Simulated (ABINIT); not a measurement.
**LiBr (Fm-3m): least direct gap against volume**

The cell of LiBr (Fm-3m) is scaled evenly and the response computed anew at each volume, on one mesh.

Cell: a, b, c = 3.890, 3.890, 3.890 Å (primitive vectors), 2 atoms.

Method: ABINIT 10.8.3, PBE, independent particles, k-mesh 10×10×10, Lorentzian half width 0.04 eV.

Launch of the response step: `optic optic.abi`. The series took 2.1 min in all, its band step included, on 4 threads of Arm Neoverse V2, with other jobs on the host.

```tsv
V/V₀	V (Å³, primitive cell)	least direct gap (eV)
0.94	39.13	5.220
0.97	40.37	5.073
1.00	41.62	4.938
1.03	42.87	?
1.06	44.12	4.698
```

For small changes the quantity should be close to linear in ln V.

Working, on the rows shown:

| x = ln(V/V₀) | y = least direct gap |
| --- | --- |
| -0.0618754 | 5.22 |
| -0.0304592 | 5.073 |
| 0 | 4.938 |
| 0.0582689 | 4.698 |

Means: x̄ = -0.0085164, ȳ = 4.9822. Σ(x − x̄)(y − ȳ) = -0.03404, Σ(x − x̄)² = 0.007861. Slope = -0.03404 / 0.007861 = -4.33; intercept = ȳ − slope · x̄ = 4.9454. The line misses the rows shown by at most 0.0074 eV.

**Question.** What does the fit predict for the withheld row, and how well does it do?

**Answer.** At x = 0.029559 the line gives y = 4.8174 eV. The run gave 4.813 eV, so the interpolation is off by 0.0044 eV, 0.8 % of the range in the table.

Between the rows on either side of x = 0 the slope is (4.813 − 5.073) / (0.029559 − (-0.030459)) = -4.332. That is a volume deformation potential of -4.3 eV: the least direct gap on this mesh widens by 43 meV for each per cent of compression. PBE gaps are as a rule too small. Spin-orbit coupling is left out.

[Logs are printed without paths, hosts, clocks, repeated set-up lines and the standing remarks that a program may print on its own settings, such as how far it seeks lower states.]
